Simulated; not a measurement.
# Angle-resolved view of the (111) face of fcc Ir (6-atom slab), part 3 of 3

How far below the vacuum do the levels of the (111) face of fcc Ir (6-atom slab) lie, and where along the normal do they sit? Spin–orbit coupling is left out of the bands unless a step names it.

What experiments report for this system:
- Work function, clean Ir(111): 5.79 eV (monochromatic two-photon photoemission, low-energy cutoff; clean Ir(111) single-crystal surface). “Trapping Surface Electrons on Graphene Layers and Islands”, 2011, arxiv:1109.1948.
- Band energy, STS peak on bare Ir(111), attributed to Ir surface state, relative to Fermi level: -0.4 eV (STS; bare Ir(111) surface; STS peak only reminiscent of the Ir surface state, tentative assignment; not momentum resolved; bare Ir area on a borophene sample). “Unidirectional Nano-Modulated Binding and Electron Scattering in Epitaxial Borophene”, 2023, arxiv:2312.01719.
- Work function, clean Ir(111): 5.7 eV (clean metal surface, literature; Literature value; table row is inconsistent (5.70 minus 0.8 is not the listed 5.10), so a misprint is possible). Quoted in “Low-Energy Electron Reflectivity of Graphene on Copper and other Substrates”, 2013, arxiv:1303.2904.

DFT, PBEsol, plane-wave PAW, default files, scalar-relativistic.

So far, work function, upper face (eV): step 2 (relaxing the atoms) 5.62; step 3 (bands by layer) 5.61.

## (4) Core levels by total-energy differences

System of this step: Ir. The cell holds 24 atoms: 24 Ir. Cell: a = 5.418 Å, b = 5.418 Å, c = 24.060 Å, α = 90.0°, β = 90.0°, γ = 60.0°. It derives from Ir. How the cell was made: stoichiometric; both faces alike. Regions: L1, 4 atoms (4 Ir); L2, 4 atoms (4 Ir); L3, 4 atoms (4 Ir); mid, 4 atoms (4 Ir); rest, 8 atoms (8 Ir). Vacuum lies along c.

Core levels are what XPS measures. Each chosen atom gets a core hole in a self-consistent pass of its own, in a cell repeated 2×2×1 to part the hole from its images.

File input.yaml:

```yaml
crystal:
  lattice:
    - [5.4181350001, 1.0e-10, 0.0]
    - [2.7090675, 4.6922425513, 0.0]
    - [0.0, 0.0, 24.0597217566]
  atoms:
    - { symbol: Ir_h, position: [0.0, 0.0, 0.7274669007] }
    - { symbol: Ir, position: [0.0, 0.5, 0.7274669007] }
    - { symbol: Ir, position: [0.5, 0.0, 0.7274669007] }
    - { symbol: Ir, position: [0.5, 0.5, 0.7274669007] }
    - { symbol: Ir_h, position: [0.1666666667, 0.1666666667, 0.6375549429] }
    - { symbol: Ir, position: [0.1666666667, 0.6666666667, 0.6375549429] }
    - { symbol: Ir, position: [0.6666666667, 0.1666666667, 0.6375549429] }
    - { symbol: Ir, position: [0.6666666667, 0.6666666667, 0.6375549429] }
    - { symbol: Ir_h, position: [0.3333333333, 0.3333333333, 0.545967787] }
    - { symbol: Ir, position: [0.3333333333, 0.8333333333, 0.545967787] }
    - { symbol: Ir, position: [0.8333333333, 0.3333333333, 0.545967787] }
    - { symbol: Ir, position: [0.8333333333, 0.8333333333, 0.545967787] }
    - { symbol: Ir_h, position: [0.0, 0.0, 0.454032213] }
    - { symbol: Ir, position: [0.0, 0.5, 0.454032213] }
    - { symbol: Ir, position: [0.5, 0.0, 0.454032213] }
    - { symbol: Ir, position: [0.5, 0.5, 0.454032213] }
    - { symbol: Ir, position: [0.1666666667, 0.1666666667, 0.3624450571] }
    - { symbol: Ir, position: [0.1666666667, 0.6666666667, 0.3624450571] }
    - { symbol: Ir, position: [0.6666666667, 0.1666666667, 0.3624450571] }
    - { symbol: Ir, position: [0.6666666667, 0.6666666667, 0.3624450571] }
    - { symbol: Ir, position: [0.3333333333, 0.3333333333, 0.2725330993] }
    - { symbol: Ir, position: [0.3333333333, 0.8333333333, 0.2725330993] }
    - { symbol: Ir, position: [0.8333333333, 0.3333333333, 0.2725330993] }
    - { symbol: Ir, position: [0.8333333333, 0.8333333333, 0.2725330993] }
kpoints:
  mp_grid: { grid: [12, 12, 1] }
scf:
  occupations: { method: fermi_dirac, width: 0.05 }
  n_extra_bands: 8
hamiltonian:
  xc: pbesol
  pseudopotentials: { kind: paw }
output:
  forces: true
  write_potential: true
  volumetric_format: []
  core_levels:
    shells: { Ir_h: "4f" }
    counted_from: fermi_level
    add_spin: always
```

The run is started by

```bash
dft run input.yaml --threads 4 --pin off --max-ram 8192MiB --backend cpu --events-out ev --progress --plain --runs-dir out
```

Numbers of over 12 decimals in the logs are rounded to 6 here.

What it wrote:

```text
scf.n_extra_bands = 8 over 204 filled bands (N_el = 408.0): the run solves 212 bands
Engine: dft, x86_64-unknown-linux-gnu
Pseudopotentials: kind: paw
Pseudopotential: Ir, paw, valence charge 17, recommended cutoff 420 eV (normal), Ir.paw
Functional definition: PBEsol
  exchange = pbesol_x
  correlation = pbesol_c
Crystal: 24 atoms, lattice volume = 611.675 Å³
Basis set: ecut = 420 eV, 11895 PW (Γ), exchange–correlation on 80×80×324 points (8 copies of the dense FFT grid, shifted against one another)
Bands: 212, of which v1, the nominal top of the filled ones, is band 204 counted from 1 (203 counted from 0)
Symmetry: 2 space group operations
Space group: Cm (ITA 8), of the structure as read, at distance tolerance 8.5e-5 Å
k-points: 43 of 144 (time reversal used)
Non-local potential: Ir, projectors of the file, l = 0: 3, l = 1: 2, l = 2: 2, l = 3: 1
PAW form: soft (Blöchl's): semilocal exchange-correlation on the pseudo side does not see the compensation charge
PAW frozen core: Ir, regenerated for the run's functional, and the local potential with it (the file was generated under x = pbe(κ = 0.804, μ = 0.219515), c = pbe(β = 0.066725))
PAW one-centre angular grid: Ir, 590 points (default); XC on 64 Gauss nodes
Initial density: superposition of atomic densities (neutral atoms: chi_scale 0, normalization atom), corrected by the library's trained network
Initial wavefunctions: pseudopotential atomic-orbital guess
Functional: x = pbesol(κ = 0.804, μ = 0.123457), c = pbesol(β = 0.046)
SCF iter   1: F=—  HF=-283168.560394 eV  |F-HF|=—  |Δ(HF+E_count)|=         —  Δρ=1.12e-2  dr2=1.12e1  ethr=1.77e-3  ⟨swp⟩=7.6  Hψ=40989  notcnv=0
preconditioner: auto → LDOS  [metal: Δε(μ)=0.007 eV  Ē_g=4.355 eV  σ=0.050 eV  W_gap=0.04  n_scr=174 (ndim 8)  ℏωp=22.1 eV  f_vac=0.406  D(μ)=27.58/eV (n_scr^D=254)  β→1.0]
SCF iter   2: F=—  HF=-283168.414528 eV  |F-HF|=—  |Δ(HF+E_count)|=   1.46e-1  Δρ=4.66e-3  dr2=3.01e-1  ethr=1.77e-3  ⟨swp⟩=1.2  Hψ=11723  notcnv=0
SCF iter   3: F=—  HF=-283168.380151 eV  |F-HF|=—  |Δ(HF+E_count)|=   3.44e-2  Δρ=1.71e-3  dr2=7.35e-2  ethr=7.39e-5  ⟨swp⟩=3.5  Hψ=18698  notcnv=0
SCF iter   4: F=—  HF=-283168.375272 eV  |F-HF|=—  |Δ(HF+E_count)|=   4.88e-3  Δρ=3.78e-4  dr2=7.22e-3  ethr=1.80e-5  ⟨swp⟩=2.2  Hψ=13801  notcnv=0
SCF iter   5: F=—  HF=-283168.374680 eV  |F-HF|=—  |Δ(HF+E_count)|=   5.92e-4  Δρ=1.52e-4  dr2=3.69e-4  ethr=1.77e-6  ⟨swp⟩=2.9  Hψ=15613  notcnv=0
SCF iter   6: F=—  HF=-283168.374503 eV  |F-HF|=—  |Δ(HF+E_count)|=   1.77e-4  Δρ=3.92e-5  dr2=3.20e-5  ethr=9.05e-8  ⟨swp⟩=2.6  Hψ=14398  notcnv=0
SCF iter   7: F=—  HF=-283168.376553 eV  |F-HF|=—  |Δ(HF+E_count)|=   2.05e-3  Δρ=1.31e-5  dr2=3.04e-6  ethr=7.85e-9  ⟨swp⟩=2.7  Hψ=15843  notcnv=0
SCF iter   8: F=—  HF=-283168.376554 eV  |F-HF|=—  |Δ(HF+E_count)|=   7.94e-7  Δρ=6.50e-6  dr2=4.64e-7  ethr=7.44e-10  ⟨swp⟩=2.8  Hψ=16186  notcnv=0
SCF iter   9: F=-283168.376555 eV  HF=-283168.376555 eV  |F-HF|=1.98e-8  |Δ(HF+E_count)|=   7.30e-7  Δρ=2.14e-6  dr2=8.18e-8  ethr=2.45e-11  ⟨swp⟩=12.7  Hψ=82162  notcnv=0
WARN: the bands leave out some 4.126e-3 electrons a cell, over the threshold 1e-3 (by scf.eigensolver.empty_state_threshold): the first level above them, at 11.9083 eV, would hold 3.991e-2 of 2 at k-index 38, k = (0.3333, -0.3333, 0.0000) — raise scf.n_extra_bands (try 245 bands in all)
the search or the solves at the SCF's close seem to have found levels that the self-consistency loop had missed (the run counts 2). By its estimate they hold 1.58e-6 electrons. The energies and the density leave them out; if the run goes on with those levels, later outputs use occupations computed again with them
SCF 1 converged in 9 iterations: F = -283168.376555 eV  dr2 = 8.18e-8
[...]
WARN: The output density's exchange-correlation potential varies sharply where the density is thin. Do not read a vacuum level from v_tot or v_xc, or from such a field of the output density. On a cell that repeats whose density bears no net charge and no dipole along the vacuum's axis use v_es (v_loc + v_h of the components); under efield.dipole_correction with no amplitude use v_es + v_field, which holds any externa [...]
── core hole 1/4: 4f of Ir_h 0 ──
── 4f of Ir_h 0: 61.259 eV over the cell without the hole, in 17 iterations ──
── core hole 2/4: 4f of Ir_h 4 ──
── 4f of Ir_h 4: 61.903 eV over the cell without the hole, in 14 iterations ──
── core hole 3/4: 4f of Ir_h 8 ──
── 4f of Ir_h 8: 61.848 eV over the cell without the hole, in 14 iterations ──
── core hole 4/4: 4f of Ir_h 12 ──
```

Run time: 31 min. Hardware: 4 threads of Intel Xeon at 2.80GHz (Skylake/Cascade Lake), shared host; peak memory 7.4 GiB.

The run was cut off at the time limit after its SCF loop had closed; no result of it is taken.

## (5) Outcome

```json
{"work function": "5.61 eV", "Ir 5d centre of the filled part above −10 eV, from the plotted curve, layer 1": "-3.25 eV", "Ir 5d centre of the filled part above −10 eV, from the plotted curve, layer 3": "-4.00 eV", "Ir 5d centre of the filled part above −10 eV, from the plotted curve, middle": "-4.00 eV"}
```

What this shows: The Fermi level of the (111) face of fcc Ir (6-atom slab) lies 5.61 eV below the vacuum. No level with weight over 0.3 between −3.0 and 0.4 eV at the labelled points has over 36 % of its weight in the top region and under 6 % in the middle, the test used here for a surface state; levels near these limits can still be surface states of a thicker slab. At 21.2 eV the valence spectrum has its highest listed peaks within 10.8 eV at 1.1 eV (Ir 5d), 2.0 eV (Ir 5d), 3.6 eV (Ir 5d) and 6.5 eV (Ir 5d). At 1486.7 eV the valence spectrum has its highest listed peaks within 12.4 eV at 1.1 eV (Ir 5d), 2.0 eV (Ir 5d), 3.6 eV (Ir 5d) and 6.5 eV (Ir 5d). The shell named is the one with most of the intensity, cross sections included, not always the one with most states there. Against experiment, the work function is 5.61 eV here and 5.79 eV measured (“Trapping Surface Electrons on Graphene Layers and Islands”, 2011, arxiv:1109.1948), 0.18 eV lower in the calculation. Papers on this face give 5.7 to 5.79 eV, so a single measurement carries that much doubt. Small or evenly spaced maxima in the DOS and spectra can be ripples of the k-mesh or the slab's few quantum-well levels. Spin–orbit coupling is left out, which matters for the heavy atoms here. The slab's own atoms span 10.9 Å, so bulk bands appear as a few quantum-well levels, and states of the two faces can mix.

[Logs are printed without paths, hosts, clocks, repeated set-up lines and the standing remarks that a program may print on its own settings, such as how far it seeks lower states.]

[Hosts, paths, dates, database ids (printed as entryN), source tags and the programs' standing remarks are cut or masked in the printed files.]

[Maps of the electrostatic potential energy from the program leave out the sawtooth potential of an applied field or a dipole correction, so their vacuum need not be flat; work functions include it.]
